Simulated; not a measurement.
# Be3N2 (P6_3/mmc): N_i (9-fold void), q = −2, part 2 of 2

How does the lattice of Be3N2 (P6_3/mmc) respond to N_i (9-fold void) at charge −2, and which states lie at the filling edge? The model is a cell of 120 host atoms with 1 N put in.

Plane-wave PAW DFT, PBEsol; relaxation and single points of a defect supercell at fixed charge in a uniform background.

So far: Starting point; Geometry, PBEsol.

## Step 2: Geometry, PBEsol (continued)

Level of this step: plane-wave PAW DFT, PBEsol; relaxation of all atoms of a defect supercell at fixed charge in a uniform background.

Step by step:

| step | energy less that of the first step (eV) | largest force component (eV/Å) |
| --- | --- | --- |
| 1 | 0.0000 | 6.0226 |
| 2 | -5.4123 | 4.8771 |
| 3 | -8.8112 | 1.8169 |
| 4 | -9.7225 | 0.4918 |
| 5 | -10.0826 | 1.1437 |
| 6 | -10.4127 | 1.7050 |
| 7 | -10.7429 | 1.0901 |
| 8 | -11.5425 | 0.5925 |
| 9 | -11.7064 | 0.3147 |
| 10 | -11.7175 | 0.1641 |
| 11 | -11.7315 | 0.1191 |
| 12 | -11.7364 | 0.0534 |
| 13 | -11.7380 | 0.0366 |
| 14 | -11.7383 | 0.0099 |

The atoms that moved most (Å, from the sites as typed, ahead of the random displacement, the mean shift of all atoms taken out):

| atom | dx | dy | dz | length |
| --- | --- | --- | --- | --- |
| N121 | -0.652 | 0.377 | 0.795 | 1.095 |
| N79 | -0.393 | 0.222 | 0.618 | 0.765 |
| Be97 | -0.562 | 0.327 | -0.072 | 0.654 |
| Be91 | -0.337 | 0.171 | 0.025 | 0.379 |
| Be106 | -0.044 | 0.026 | 0.314 | 0.318 |
| Be68 | 0.234 | 0.046 | -0.173 | 0.295 |
| Be39 | 0.072 | -0.222 | -0.179 | 0.294 |
| Be104 | -0.006 | -0.016 | -0.277 | 0.277 |

The largest force component ends at 0.0099 eV/Å, within the tolerance of 0.02 eV/Å. The energy fell by 11.74 eV, counted from the randomly displaced start.

Neighbours of N121 at the end:

| atom | distance (Å) |
| --- | --- |
| Be68 | 1.585 |
| Be39 | 1.585 |
| Be91 | 1.629 |
| Be76 | 1.635 |
| Be97 | 1.741 |
| N79 | 1.948 |
| N89 | 2.368 |
| N60 | 2.369 |

## Step 3: Single point on the relaxed structure

Defect states can disperse in a cell of this size, so the energy is taken again at a 2×2×2 shifted mesh, on the relaxed structure. This run also reports how far each state near the gap is spread, and the spin density at the nuclei.

The sampling is now a 2×2×2 shifted mesh.

Input file qm2_M1.point/input.yaml:

```yaml
crystal:
  checkpoint: "../qm2_M1.relax.run"
  host: checkpoint
total_charge: -2
basis:
  ecutwfc: 420
  xc_grid: 2
hamiltonian:
  xc: pbesol
kpoints:
  mp_grid: { grid: [2, 2, 2], shift: [0.5, 0.5, 0.5] }
magnetization:
  spin_polarized: true
  initial_magnetization: 1
  spin_locking: { lock_magnetization: hard }
scf:
  occupations: { method: fermi_dirac, width: 0.01 }
  max_iter: 100
output:
  forces: true
  eigenvalues: true
  charged_corrections:
    epsilon: [4.54, 4.54, 5.47]
    static_epsilon: [11.71, 11.71, 32.82]
    defect_position: [0.5, 0.833333, 0.835757]
  eigenstates: { localisation: true }
  populations: true
  efg: {}
checkpoint:
  read: "../qm2_M1.relax.run"
  write: "../qm2_M1.point.run"
  compress: false
  write_wavefunctions: false
  write_every: 100000
```

On the command line:

```console
> dft run input.yaml --threads 4 --pin off --max-ram 7536MiB --backend cpu --events-out ev --progress --plain --runs-dir out
```

Numbers of over 12 decimals in the logs are rounded to 6 here.

The program printed:

```text
[...]
crystal.checkpoint: the structure is that of <dir>, a `relax` run, at its step 14: its result, under pbesol at a charge of -2 e; 121 atoms read, 0 with a starting moment; crystal.structure_sha256 for this input is
[...]
Crystal: 121 atoms, lattice volume = 812.349 Å³
Basis set: ecut = 420 eV, 15933 PW (Γ), exchange–correlation on 144×144×144 points (8 copies of the dense FFT grid, shifted against one another)
Bands: 317, of which v1, the nominal top of the filled ones, is band 196 counted from 1 (195 counted from 0)
Symmetry: 1 space group operations
[...]
k-points: 4 of 8 (time reversal used)
[...]
Stability of the state it starts from, as read at its close in the collinear treatment: not read negative (Ritz values of 1 − χ₀K, real part plus size of imaginary part, from 1.1 to 1.6, by its mixing steps under no symmetry); [...]
Starting moments: Σ|m| = 1 μB on 121 of 121 sites; this step starts from the density that it was given
[...]
iter 1 solved again at ethr=1.73e-7 eV; its pass at ethr=3.10e-3 eV (dr2=6.75e-4 eV) is discarded
[...]
SCF iter   5: F=-25159.957336 eV  HF=-25159.957336 eV  |F-HF|=2.94e-8  |Δ(HF+E_count)|=   1.55e-8  Δρ=1.20e-6 (↑1.20e-6 ↓1.20e-6)  dr2=4.02e-8  dr2_m=5.58e-10  M=1.000 μB ∫|m|=1.068 μB  ethr=2.56e-11  ⟨swp⟩=20.0  Hψ=12862  notcnv=0
SCF 1 converged in 5 iterations: F = -25159.957336 eV  dr2 = 4.02e-8
[...]
SCF converged after 5 iterations
Magnetization: 1.0000 μB (196.0000 up, 195.0000 down)
Absolute magnetization: 1.0698 μB (∫|ρ↑−ρ↓|, with the PAW one-centre terms)
[...]
Per-site moments (μB) at R_I (Å): [(4.567916127464283e-5, 0.689091), (-4.094076651538445e-5, 0.695934), (0.00083882, 0.661662), [... 118 left out ...]
Free energy (F): -25159.957336 eV
[...]
Internal energy: -25159.957336 eV  (E = F + TS)
E sigma→0 (E₀):  -25159.957336 eV
Fermi energy:    10.377906 (↑ 10.914357, ↓ 9.519240) eV
[...]
--- Forces (eV/Å), atoms counted from 1 ---
  atom   1  Be    -0.00407956     0.01224878     0.01139800
  atom   2  Be    -0.00495839     0.00538892     0.00437427
  [... 36 atoms left out ...]
  atom  39  Be    -0.00551576     0.00880782     0.00633656
  [... 8 atoms left out ...]
  atom  48  Be    -0.00148666    -0.00549804    -0.00641301
  [... 11 atoms left out ...]
  atom  60  N      0.00002573     0.00130390    -0.00242607
  [... 7 atoms left out ...]
  atom  68  Be    -0.01188988    -0.01513150    -0.00576105
  [... 7 atoms left out ...]
  atom  76  Be    -0.00008265    -0.00148835    -0.01005020
  [... 12 atoms left out ...]
  atom  89  N     -0.00003438     0.00600769    -0.00390321
  [... 7 atoms left out ...]
  atom  97  Be     0.00803113     0.00680629    -0.01314182
  [... 9 atoms left out ...]
  atom 107  Be     0.00008957    -0.00055100    -0.00289406
  [... 10 atoms left out ...]
  atom 118  N      0.00025578     0.00270966    -0.00078481
  [... 2 atoms left out ...]
  atom 121  N      0.00770914    -0.00726460     0.00500196
  max |Σ_I F_I| component: 4.45e-5 eV/Å
--- PAW observables at the nuclei: V_zz in 10²¹ V/m², potentials from the cell's mean, atoms counted from 1 ---
  [... 76 lines on atoms farther from the defect left out ...]
  atom  39  Be V_zz =    +0.534457   η = 0.5510   by run symmetry: allowed
            electrostatic potential = -244.567432 V   contact ρ = 235.814993 e/Å³   contact ρ_s (e/Å³): all electrons -0.002006, valence -0.001339
  [... 16 lines on atoms farther from the defect left out ...]
  atom  48  Be V_zz =    +1.135387   η = 0.0748   by run symmetry: allowed
[...]
atom  60  N  V_zz =    +1.924197   η = 0.7807   by run symmetry: allowed
[...]
atom  68  Be V_zz =    +0.515860   η = 0.5683   by run symmetry: allowed
[...]
atom  76  Be V_zz =    +0.265656   η = 0.2867   by run symmetry: allowed
[...]
atom  89  N  V_zz =    +1.951886   η = 0.7669   by run symmetry: allowed
[...]
atom  97  Be V_zz =    -0.221070   η = 0.7538   by run symmetry: allowed
[...]
atom 107  Be V_zz =    +1.138601   η = 0.0756   by run symmetry: allowed
[...]
atom 118  N  V_zz =    +2.383780   η = 0.2774   by run symmetry: allowed
[...]
atom 121  N  V_zz =    +5.494385   η = 0.1830   by run symmetry: allowed
[...]
F Makov-Payne    = n/a  (the rows are of the electrons' constant alone; dft place-levels tells what screens the charge)
[...]
--- Band table (eV; the first three rows and the last of 8) ---
[...]
[... further k-points left out ...]
--- Löwdin populations: 121 sites ---
  site symbol       q [e]    m [muB]
     0     Be      0.5227    -0.0000
     1     Be      0.5188    -0.0000
  [... 36 atoms left out ...]
    38     Be      0.5008    -0.0009
  [... 8 atoms left out ...]
    47     Be      0.5261    -0.0001
  [... 11 atoms left out ...]
    59      N      6.8829     0.0137
  [... 7 atoms left out ...]
    67     Be      0.5007    -0.0008
  [... 7 atoms left out ...]
    75     Be      0.4932    -0.0004
  [... 12 atoms left out ...]
    88      N      6.8823     0.0138
  [... 7 atoms left out ...]
    96     Be      0.5077     0.0033
  [... 9 atoms left out ...]
   106     Be      0.5261    -0.0001
  [... 10 atoms left out ...]
   117      N      6.8360     0.0123
  [... 2 atoms left out ...]
   120      N      6.7080     0.3860
  spilling = 0.049083 (of n_electrons = 391.000000)
```

Run time: 2.1 min. Hardware: 4 threads of Intel Xeon Platinum 8488C (Sapphire Rapids), shared host; peak memory 5.3 GiB.

In the SCF lines HF is the Harris–Foulkes energy and dr2 the Hartree energy of the density residual, in eV; the loop may stop once dr2 is under the threshold and the program's other checks hold. Hψ counts applications of the Hamiltonian.

Under PBEsol at a 2×2×2 shifted mesh the largest force component on this structure is 0.03 eV/Å.

States next to the filling edge at the first k-point, on the run's own zero (eigenstates.tsv). The participation number counts the atoms that a state is spread over, of 121; bands count from 0.

| spin | band | energy (eV) | occupation | participation | largest share on | share |
| --- | --- | --- | --- | --- | --- | --- |
| down | 189 | 7.470 | 1.00 | 54.4 | N30 | 0.05 |
| down | 190 | 7.549 | 1.00 | 50.6 | N89 | 0.05 |
| down | 191 | 7.633 | 1.00 | 40.2 | N86 | 0.09 |
| down | 192 | 7.831 | 1.00 | 59.6 | N27 | 0.05 |
| down | 193 | 8.143 | 1.00 | 14.2 | N121 | 0.19 |
| down | 194 | 8.228 | 1.00 | 13.3 | N121 | 0.22 |
| down | 195 | 10.819 | 0.00 | 5.6 | N79 | 0.31 |
| down | 196 | 12.294 | 0.00 | 93.2 | Be64 | 0.02 |
| down | 197 | 12.431 | 0.00 | 88.3 | Be46 | 0.03 |
| down | 198 | 12.493 | 0.00 | 84.1 | Be78 | 0.03 |
| down | 199 | 12.943 | 0.00 | 73.5 | Be74 | 0.03 |
| up | 190 | 7.526 | 1.00 | 49.8 | N89 | 0.05 |
| up | 191 | 7.601 | 1.00 | 43.2 | N86 | 0.08 |
| up | 192 | 7.809 | 1.00 | 59.9 | N27 | 0.05 |
| up | 193 | 8.046 | 1.00 | 15.6 | N121 | 0.17 |
| up | 194 | 8.104 | 1.00 | 14.3 | N121 | 0.20 |
| up | 195 | 9.939 | 1.00 | 5.1 | N79 | 0.32 |
| up | 196 | 12.290 | 0.00 | 93.0 | Be64 | 0.02 |
| up | 197 | 12.422 | 0.00 | 91.6 | Be46 | 0.03 |
| up | 198 | 12.483 | 0.00 | 85.6 | Be78 | 0.02 |
| up | 199 | 12.938 | 0.00 | 73.2 | Be74 | 0.03 |
| up | 200 | 13.004 | 0.00 | 74.2 | Be108 | 0.03 |

Under PBEsol at the first k-point of a 2×2×2 shifted mesh, the highest filled state is spin up, spread over 5 of 121 atoms, and the lowest empty one, 0.88 eV above it, is spin down, spread over 6 of 121 atoms.

Valence electrons by atom (Löwdin), nearest atoms first, with the excess over far atoms of the same element, which can also hold differences between inequivalent host sites (the log counts sites from 0):

| atom | distance from the centre (Å) | electrons | excess |
| --- | --- | --- | --- |
| N121 | 1.09 | 6.708 | -0.123 |
| Be97 | 1.25 | 0.508 | -0.013 |
| Be76 | 1.62 | 0.493 | -0.028 |
| N118 | 1.82 | 6.836 | 0.005 |
| Be68 | 1.82 | 0.501 | -0.020 |
| Be39 | 1.82 | 0.501 | -0.020 |
| N89 | 1.99 | 6.882 | 0.051 |
| N60 | 2.00 | 6.883 | 0.051 |

The largest moments in the atoms' spheres: N79 0.28, N121 0.24, Be97 0.02, N27 0.01, N86 0.01, N89 0.01 μB.

Isotropic hyperfine couplings from the contact spin densities (Fermi contact term with core polarisation, no dipolar part), the largest:

| atom | isotope | distance from the centre (Å) | contact spin density (e/Å³) | A (MHz) |
| --- | --- | --- | --- | --- |
| N121 | 14N | 1.09 | 0.989 | 47.4 |
| N79 | 14N | 3.04 | 0.965 | 46.2 |
| Be97 | 9Be | 1.25 | 0.0855 | -8.0 |
| N27 | 14N | 5.04 | 0.0987 | 4.7 |
| N86 | 14N | 5.04 | 0.0961 | 4.6 |
| N118 | 14N | 1.82 | 0.0596 | 2.9 |
| N60 | 14N | 2.00 | 0.0590 | 2.8 |
| N89 | 14N | 1.99 | 0.0588 | 2.8 |
| Be91 | 9Be | 2.40 | -0.0285 | 2.7 |
| Be67 | 9Be | 3.39 | 0.0195 | -1.8 |

From the caveats of place-levels on the PBEsol run of this state at a 2×2×2 shifted mesh, each cut to its opening words:

- charge −2 (1 μB): it parts from the run at its places by a charge that spreads by about 2.2 Å along one vector (1.7 Å or more is wide), by its potential at epsilon [4.54, 4.54, [...]
- charge −2 (1 μB): the far atoms show a dipole or second moment of the defect's charge, for which the correction takes or leaves out 0.824 eV: further moments aren't read, and [...]
- charge −2 (1 μB): its displacements don't fall off away from the defect: farther atoms stand 0.049 Å off the host's places
- charge −2 (1 μB): flagged: stability check not made

## Step 4: Results

```yaml
charge: −2
total_moment: 1.00 μB, locked in the input
energy_gained_in_the_first_finished_relaxation_of_this_state_as_set_up: 11.74 eV, from the start as set up
largest_displacement_from_the_places_given_at_the_start: 1.10 Å
neighbours_of_n121: Be 1.58, Be 1.59, Be 1.63, Be 1.64, Be 1.74, N 1.95 Å
highest_filled_state_at_the_first_k_point: spin up, spread over 5 of 121 atoms
lowest_empty_state_at_the_first_k_point: 0.88 eV above it, spin down, spread over 6 of 121 atoms
largest_moment_in_an_atom_s_sphere: 0.28 μB on N79
largest_contact_hyperfine_coupling: 47 MHz (14N, N121)
```

At charge −2 the cell relaxes by 11.74 eV from its start (a figure that depends in part on that start) in its first finished relaxation; after the last one (PBEsol) atoms stand up to 1.10 Å from the places given at the start; at the first k-point the highest filled state is spread over 5 of 121 atoms and the lowest empty one lies 0.88 eV above it. place-levels (PBEsol) holds charge −2 at 1 μB, and puts (−1/−2) at 2.57 eV (no change of the lowest state) and (−2/−3) at 2.55 eV (no change of the lowest state) above the valence top, with a gap of 3.25 eV. The energy fell by 11.738 eV from the randomly displaced start; against the sites as typed, N121 ends farthest off, by 1.10 Å, once the mean shift is taken out. N121 ends 1.09 Å from where it was put, so the defect's name tells the start alone. Against a neutral run at the same places, place-levels reads the difference in charge as wide (2.22 Å where it is widest against the cell, wide from 1.68 Å); the carrier so read can be that of either run. Limits: PBEsol makes the gap too small and tends to spread out bound carriers.

[Logs are printed without paths, hosts, clocks, repeated set-up lines and the standing remarks that a program may print on its own settings, such as how far it seeks lower states.]

[Hosts, paths, dates, database ids (printed as entryN), source tags and the programs' standing remarks are cut or masked in the printed files.]

[A defect's name tells the site on which it was built; relaxed atoms can leave that site.]

[For some hosts the program warned that the k-mesh of the response run may be too coarse for force constants and the static dielectric constant; such warnings are not shown here.]
